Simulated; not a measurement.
Rows from a G0W0 calculation on CaTiO3 (Perovskite) (G0W0 on LDA, plane waves, PAW; 4×2×4 mesh, 153 empty bands, screening to 45 eV), in eV. Spin-orbit coupling is left out.

| row | k | band | start | Σx | Σc at the solution | Vxc |
| --- | --- | --- | --- | --- | --- | --- |
| A | Γ | c2 | 11.009 | -13.228 | -5.820 | -21.195 |
| B | Γ | v1 | 8.669 | -26.198 | 4.841 | -21.571 |
| C | Γ | c3 | 11.091 | -13.060 | -5.970 | -21.193 |
| D | Γ | v3 | 8.616 | -25.796 | 5.061 | -20.868 |
| E | Γ | v2 | 8.643 | -26.183 | 4.855 | -21.529 |
| F | Γ | c1 | 11.002 | -12.822 | -6.035 | -21.038 |

Question: Work out each quasiparticle level and how far it moved.

The quasiparticle equation reads E = start + Σx + Σc(E) − Vxc.

| row | E (eV) | shift (eV) |
| --- | --- | --- |
| A | 13.157 | +2.148 |
| B | 8.883 | +0.214 |
| C | 13.254 | +2.163 |
| D | 8.749 | +0.133 |
| E | 8.843 | +0.200 |
| F | 13.184 | +2.181 |

The gap over the computed points goes from 2.33 eV to 4.27 eV.

Limits: not at the basis limit; coarse k mesh.

Cost of the run (G0W0, LDA, CaTiO3, 20 atoms, k-mesh 4×2×4, cutoff 420 eV, 153 empty bands, screening cutoff 45 eV, contour deformation): 10 s of wall time on 1 × NVIDIA GB200 (shared by up to 2 runs) with 24 threads of Arm Neoverse V2, shared host.

[Runs of the session that timed out or met a known fault of the program may be left out.]

[Cells called generated may have been cut or substituted from an entry of the Crystallography Open Database or the Materials Project.]

[Hosts, paths, dates, database ids (printed as entryN), source tags and the programs' standing remarks are cut or masked in the printed files.]
